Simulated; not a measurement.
# BP (F-43m): C_P, q = +1, part 2 of 2

Aim: the structure, spin and electronic states of C_P in BP (F-43m) with charge +1. The model is a cell of 54 host atoms with 1 P taken out and 1 C put in.

Plane-wave PAW DFT, r2SCAN; relaxation and single points of a defect supercell at fixed charge in a uniform background.

So far: Set-up; Geometry, r2SCAN.

## Step 3: Single point

Level of this step: plane-wave PAW DFT, r2SCAN; single point of a charged defect supercell on the structure relaxed with r2SCAN; PAW set soft_1.

This run also reports how far each state near the gap is spread.

qp1.point/input.yaml reads:

```yaml
crystal:
  checkpoint: "../qp1.relax.run"
  host: checkpoint
total_charge: 1
basis:
  ecutwfc: 500
  xc_grid: 2
hamiltonian:
  xc: r2scan
  pseudopotentials: { kind: paw, paw: { folder: soft_1 } }
kpoints:
  mp_grid: { grid: [2, 2, 2], shift: [0.5, 0.5, 0.5] }
scf:
  occupations: { method: fixed }
  max_iter: 100
output:
  forces: true
  eigenvalues: true
  charged_corrections:
    epsilon: 9.31
    static_epsilon: 9.42
    defect_position: [0.25, 0.583333, 0.583333]
  eigenstates: { localisation: true }
  populations: true
  band_densities: [{ bands: [v1, v1] }, { bands: [c1, c1] }]
  write_density: true
  write_potential: true
  volumetric_format: npy
checkpoint:
  read: "../qp1.relax.run"
  write: "../qp1.point.run"
  compress: false
  write_wavefunctions: false
  write_every: 100000
```

Launch:

```
$ dft run input.yaml --threads 4 --pin off --max-ram 7536MiB --backend cpu --events-out ev --progress --plain --runs-dir out
```

Numbers of over 12 decimals in the logs are rounded to 6 here.

The program printed:

```text
[...]
crystal.checkpoint: the structure is that of <dir>, a `relax` run, at its step 13: its result, under r2scan at a charge of 1 e; 54 atoms read, 0 with a starting moment; crystal.structure_sha256 for this input is
[...]
Crystal: 54 atoms, lattice volume = 630.129 Å³
Basis set: ecut = 500 eV, 16049 PW (Γ), exchange–correlation on 144×144×144 points (8 copies of the dense FFT grid, shifted against one another)
Bands: 161, of which v1, the nominal top of the filled ones, is band 107 counted from 1 (106 counted from 0)
Symmetry: 1 space group operations
[...]
k-points: 4 of 8 (time reversal used)
[...]
SCF iter   1: F=—  HF=-24248.797336 eV  |F-HF|=—  |Δ(HF+E_count)|=         —  Δρ=7.99e-7  dr2=2.39e-9  dr2_τ=1.12e-10  ethr=3.54e-12  ⟨swp⟩=3.0  Hψ=1515  notcnv=0
[...]
SCF iter   2: F=-24248.797336 eV  HF=-24248.797336 eV  |F-HF|=5.31e-10  |Δ(HF+E_count)|=  8.55e-10  Δρ=4.88e-7  dr2=8.73e-10  dr2_τ=8.44e-12  ethr=1.12e-12  ⟨swp⟩=7.5  Hψ=2867  notcnv=0
SCF 1 converged in 2 iterations: F = -24248.797336 eV  dr2 = 8.73e-10
[...]
SCF converged after 2 iterations
Free energy (F): -24248.797336 eV
[...]
Internal energy: -24248.797336 eV  (E = F + TS)
E sigma→0 (E₀):  -24248.797336 eV
Fermi energy:    8.905332 eV
[...]
--- Forces (eV/Å), atoms counted from 1 ---
  atom   1  B      0.00079049    -0.00272185     0.00149070
  atom   2  P     -0.00121947     0.00410348    -0.00170271
  [... 1 atom left out ...]
  atom   4  P     -0.00173767     0.00343648    -0.00296006
  [... 1 atom left out ...]
  atom   6  P     -0.00102638     0.00562681    -0.00373465
  [... 1 atom left out ...]
  atom   8  P     -0.00244012     0.00300247    -0.00210677
  [... 1 atom left out ...]
  atom  10  C     -0.00494106     0.00884859    -0.00541976
  [... 6 atoms left out ...]
  atom  17  B      0.00292298    -0.00727373     0.00343986
  [... 4 atoms left out ...]
  atom  22  P     -0.00227252     0.00507084    -0.00211726
  [... 6 atoms left out ...]
  atom  29  B      0.00389900    -0.00680867     0.00425061
  [... 3 atoms left out ...]
  atom  33  B      0.00346911    -0.00695471     0.00253583
  [... 1 atom left out ...]
  atom  35  B      0.00395770    -0.00632891     0.00396092
  [... 10 atoms left out ...]
  atom  46  P     -0.00145858     0.00445822    -0.00361810
  [... 8 atoms left out ...]
  max |Σ_I F_I| component: 1.08e-3 eV/Å
--- Charged-cell corrections in eV (Makov–Payne, q = +1.000 e, ε = 9.310 of the electrons, 9.420 with the ions) ---
[...]
E_corr1          = +0.260537  (monopole, q²α_M/2εL)
  F Makov-Payne    = n/a  (the rows are of the electrons' constant alone; dft place-levels tells what screens the charge)
[...]
--- Band table (eV) ---
[...]
[... further k-points left out ...]
--- Löwdin populations: 54 sites ---
  site symbol       q [e]
     0      B      3.6116
     1      P      4.2736
  [... 1 atom left out ...]
     3      P      4.3134
  [... 1 atom left out ...]
     5      P      4.3136
  [... 1 atom left out ...]
     7      P      4.3172
  [... 1 atom left out ...]
     9      C      4.2687
  [... 6 atoms left out ...]
    16      B      3.3541
  [... 4 atoms left out ...]
    21      P      4.3136
  [... 6 atoms left out ...]
    28      B      3.3625
  [... 3 atoms left out ...]
    32      B      3.3539
  [... 1 atom left out ...]
    34      B      3.3386
  [... 10 atoms left out ...]
    45      P      4.3170
  [... 8 atoms left out ...]
  spilling = 0.007933 (of n_electrons = 214.000000)
--- Band densities, each state counted as filled ---
  window                                       electrons  max residual (eV)  cut levels
  bands: [v1, v1]                               2.000000             3.1e-9           0
  bands: [c1, c1]                               2.000000             4.0e-5           0
```

The job ended after 26 s (4 threads of Arm Neoverse V1, shared host; peak memory 2.6 GiB).

From eigenstates.tsv, first k-point; energies on the run's zero. The participation number counts the atoms that a state is spread over, of 54; bands count from 0.

| spin | band | energy (eV) | occupation | participation | largest share on | share |
| --- | --- | --- | --- | --- | --- | --- |
| both | 101 | 7.647 | 2.00 | 46.7 | B17 | 0.04 |
| both | 102 | 7.652 | 2.00 | 45.4 | P16 | 0.04 |
| both | 103 | 7.938 | 2.00 | 50.9 | B35 | 0.03 |
| both | 104 | 8.003 | 2.00 | 52.5 | C10 | 0.03 |
| both | 105 | 8.012 | 2.00 | 51.1 | P16 | 0.03 |
| both | 106 | 8.905 | 2.00 | 52.4 | C10 | 0.03 |
| both | 107 | 8.999 | 0.00 | 51.9 | C10 | 0.03 |
| both | 108 | 10.930 | 0.00 | 52.9 | P20 | 0.02 |
| both | 109 | 10.936 | 0.00 | 52.9 | P50 | 0.02 |
| both | 110 | 10.947 | 0.00 | 52.9 | P32 | 0.02 |
| both | 111 | 11.248 | 0.00 | 51.0 | B37 | 0.03 |

Löwdin populations of the atoms near the centre, and their excess over far atoms of the same element, which can also hold differences between inequivalent host sites (the log counts sites from 0):

| atom | distance from the centre (Å) | electrons | excess |
| --- | --- | --- | --- |
| C10 | 0.03 | 4.269 | - |
| B35 | 1.72 | 3.339 | -0.266 |
| B17 | 1.73 | 3.354 | -0.251 |
| B33 | 1.73 | 3.354 | -0.251 |
| B29 | 1.74 | 3.363 | -0.242 |
| P4 | 3.15 | 4.313 | 0.036 |
| P46 | 3.16 | 4.317 | 0.039 |
| P8 | 3.16 | 4.317 | 0.039 |

Smooth density of the highest filled band in the ac plane at fractional y = 0.583, through the centre, with atoms of P and C within 0.45 Å of it.

Ten steps, logarithmic in the rise over the least value, from '_' (0.00 × 1e-2 Å⁻³) to '@' (3.58 × 1e-2 Å⁻³), each cell a mean:
```
%%**++**##****##%%##**++++**++++##%%##**++++**++**%%%%
##**++++****==**####**====****--++####**====****==**##
**++--::--++++++****++--::--======++++++--::==++++++++
++==::....--**####++==::....--++****++--::__..==++####
**++::____::++**##**==..____..--++**++--..____::==**##
**++--..__::==++**++==..__..::--==++++--::....::--++**
++======--==++****++==------==++****==--------==++****
##**++******##%%%%##++++****++**####**++==++++++##%%%%
%%##**####%%@@@@@@%%****####****##%%##**++++******%%@@
%%##**++##@@@@@@@@%%**++**##**==**####**====++**==**%%
##**++--==##@@@@%%##++====++++==++++++==--::--++++++**
++==--::..==##%%%%**==....::--++****++--..__..--++****
**==..____::==**##**==..____..--******==..____::==****
++==--....--++******==--::..::--++++++==::....::==++++
========--++**####**==++======++****++--====--==++****
**==++**++++##%%%%##**++****++**######++++**++++##%%%%
%%**++**##****%%@@%%**++**##**++%%%%%%**++**##****%%%%
%%**++++****==**%%%%**==++****==**%%##**++++****==**%%
**++==--==++++++****++----==++++==++**++==--==++++++**
++==::....--++****++==::....--++****++--::....==**##**
**==..____..--++**++--..____..--++**++--..____::==**##
++==::..__..--==++++--::____::--==++++--::__..::==++++
==--==------==++++==----------++++++==------::==++****
##++++++++++**####**====++++++**####**++==++==++**####
```
Columns run along a (9.6 Å), rows up along c (9.6 Å). Atoms in or near the plane, at fractional coordinates: P at (0.25, 0.25), C at (0.25, 0.58), P at (0.25, 0.91), P at (0.58, 0.25), P at (0.58, 0.58), P at (0.58, 0.92), P at (0.92, 0.25), P at (0.92, 0.58), P at (0.92, 0.91).

Smooth density of the lowest empty band in the ac plane at fractional y = 0.583, through the centre, with atoms of P and C within 0.45 Å of it.

Ten steps, logarithmic in the rise over the least value, from '_' (0.01 × 1e-2 Å⁻³) to '@' (2.41 × 1e-2 Å⁻³), each cell a mean:
```
::++##%%%%##++--::::++**######==::..::++**######++==--
..::++**####==----::::==**##**--::::..::==**##**==----
==::..--==++++****++::..--======++++==....--++++++++++
##++::..::==##%%%%##++::....--++####**==....--==**%%%%
%%**==::..--**%%%%%%**--..__::==**####++--....--++##%%
%%##**--..::++##%%%%##++--::..::++####**==--::::--**##
%%%%##**++--::++##%%####**++--..--++####**++++--::==**
**%%%%%%####++--++##%%%%%%##**==..--++########**==::--
--**%%%%@@@@@@**--==##%%%%%%%%++--::--++####%%##++--::
..--++##%%@@@@@@##--==**##%%##==----::--++******==::::
--..::==++**%%@@@@**::--++****==++**==::..--======++++
**==....::--**@@@@##==..::--==++####**==..__..--++####
##++--..__::++%%%%%%**--....::++##%%##++--____::++##%%
##**==--....==**%%%%##++==::..--**####**==--....--**##
####**++==::..==**%%%%##**++--..--++####**++++--::==**
++########++::::--**##%%%%%%**--..::++########**--::--
--++####%%##==::::--++##%%%%##==----::++##%%%%##++----
::--++**####==::------++**####==--==--::++**####==----
==::::--======++**++--::==++**++++++==::::==++++++++**
##==..__..::++######++::..--==**####**--____::==**##%%
##**--____..==**####**--....::++######++::____::++##%%
##**==::..__--++####**==--....--++####**==::____--**##
####**++==::..--**####**++==::__--++####**++--::..--++
++########++--::--++######**++--..::++######**++--::::
```
Columns run along a (9.6 Å), rows up along c (9.6 Å). Atoms in or near the plane, at fractional coordinates: P at (0.25, 0.25), C at (0.25, 0.58), P at (0.25, 0.91), P at (0.58, 0.25), P at (0.58, 0.58), P at (0.58, 0.92), P at (0.92, 0.25), P at (0.92, 0.58), P at (0.92, 0.91).

Electrostatic potential energy in the ac plane at fractional y = 0.583, through the centre, with atoms of P and C within 0.45 Å of it. With pseudopotentials it is smooth inside the atoms' cores, unlike the true potential.

Ten even steps from '0' (-40 eV) to '9' (11 eV), each cell a mean:
```
888851026888851026888851026
799860002799961002799961001
489983000589984000589984000
589998522589998522589998522
799999977899999987899999987
889999998899999998899999998
768999987689998998779998998
756898887568875578768875578
876883247768851026888861025
689983004899850002799961001
489997202799984000589985100
589999856899998523689998532
899999998899999977899999987
899999987689999998899999998
678988886568988998678998998
768874578768864578768875578
888850025888840026888851026
799961001699961002799961001
589985000489984000589984000
589998633689998533689998522
899999987899999987899999987
899999998899999998899999998
679999998679998998679999998
768875688768875578768876678
```
Columns run along a (9.6 Å; values clipped at the 3rd and 97th percentile), rows up along c (9.6 Å). Atoms in or near the plane, at fractional coordinates: P at (0.25, 0.25), C at (0.25, 0.58), P at (0.25, 0.91), P at (0.58, 0.25), P at (0.58, 0.58), P at (0.58, 0.92), P at (0.92, 0.25), P at (0.92, 0.58), P at (0.92, 0.91).

From the caveats of place-levels on the r2SCAN run of this state at a 2×2×2 shifted mesh, each cut to its opening words:

- charge +1: it parts from the run at its places by a charge that spreads by about 3 Å along one vector (1.4 Å or more is wide), by its potential at epsilon 9.31, taken for [...]
- charge +1: a band-filling correction moves a carrier to the host's band edge, which changes its energy by -0.429 eV
- charge +1: its alignment with the host at atomic sites is doubtful: the mean over the far sites moves by -0.0633 eV from their farther parts to their nearer, more than [...]
- charge +1: filled levels lie above empty ones at the fixed electron count

## Step 4: What came out

| Property | Result |
| --- | --- |
| charge | +1 |
| total moment | none, the run has no spin polarisation |
| energy gained in the first finished relaxation of this state as set up | 2.75 eV, from the randomly displaced start |
| largest displacement from the ideal sites | 0.25 Å |
| neighbours of C10 | B 1.69, B 1.73, B 1.73, B 1.76, P 3.15, P 3.16, P 3.16, P 3.16, P 3.16, P 3.17, P 3.17, P 3.17, P 3.17, P 3.18 Å |
| move of C10 off its site | 0.03 Å |
| states at the filling edge | highest filled above lowest empty |

What this shows: At charge +1 the cell relaxes by 2.75 eV from its start (a figure that depends in part on that start) in its first finished relaxation; after the last one (r2SCAN) atoms stand up to 0.25 Å from the ideal sites. place-levels (r2SCAN) holds charge +1 at 0 μB (lowest) and 2 μB (0.17 eV over the lowest), and puts (+1/0) at -0.03 eV (with band filling) (no change of the lowest state) above the valence top, with a gap of 1.41 eV. The energy fell by 2.747 eV from the randomly displaced start; against the sites as typed, B35 ends farthest off, by 0.25 Å, once the mean shift is taken out. Against a neutral run at the same places, place-levels reads the difference in charge as wide (2.96 Å where it is widest against the cell, wide from 1.36 Å); the carrier so read can be that of either run. Under r2SCAN at a 2×2×2 shifted mesh, the highest filled level lies above the lowest empty one, over k-points or spin channels, which fixed occupations don't describe. Under r2SCAN at a 2×2×2 shifted mesh, the place-levels run that reads this state adds a band-filling term of -0.43 eV, which it does where it finds carriers beyond a band edge of the host. What this leaves open: r2SCAN makes the gap too small and tends to spread out bound carriers.

[Logs are printed without paths, hosts, clocks, repeated set-up lines and the standing remarks that a program may print on its own settings, such as how far it seeks lower states.]

[Hosts, paths, dates, database ids (printed as entryN), source tags and the programs' standing remarks are cut or masked in the printed files.]

[A defect's name tells the site on which it was built; relaxed atoms can leave that site.]

[For some hosts the program warned that the k-mesh of the response run may be too coarse for force constants and the static dielectric constant; such warnings are not shown here.]
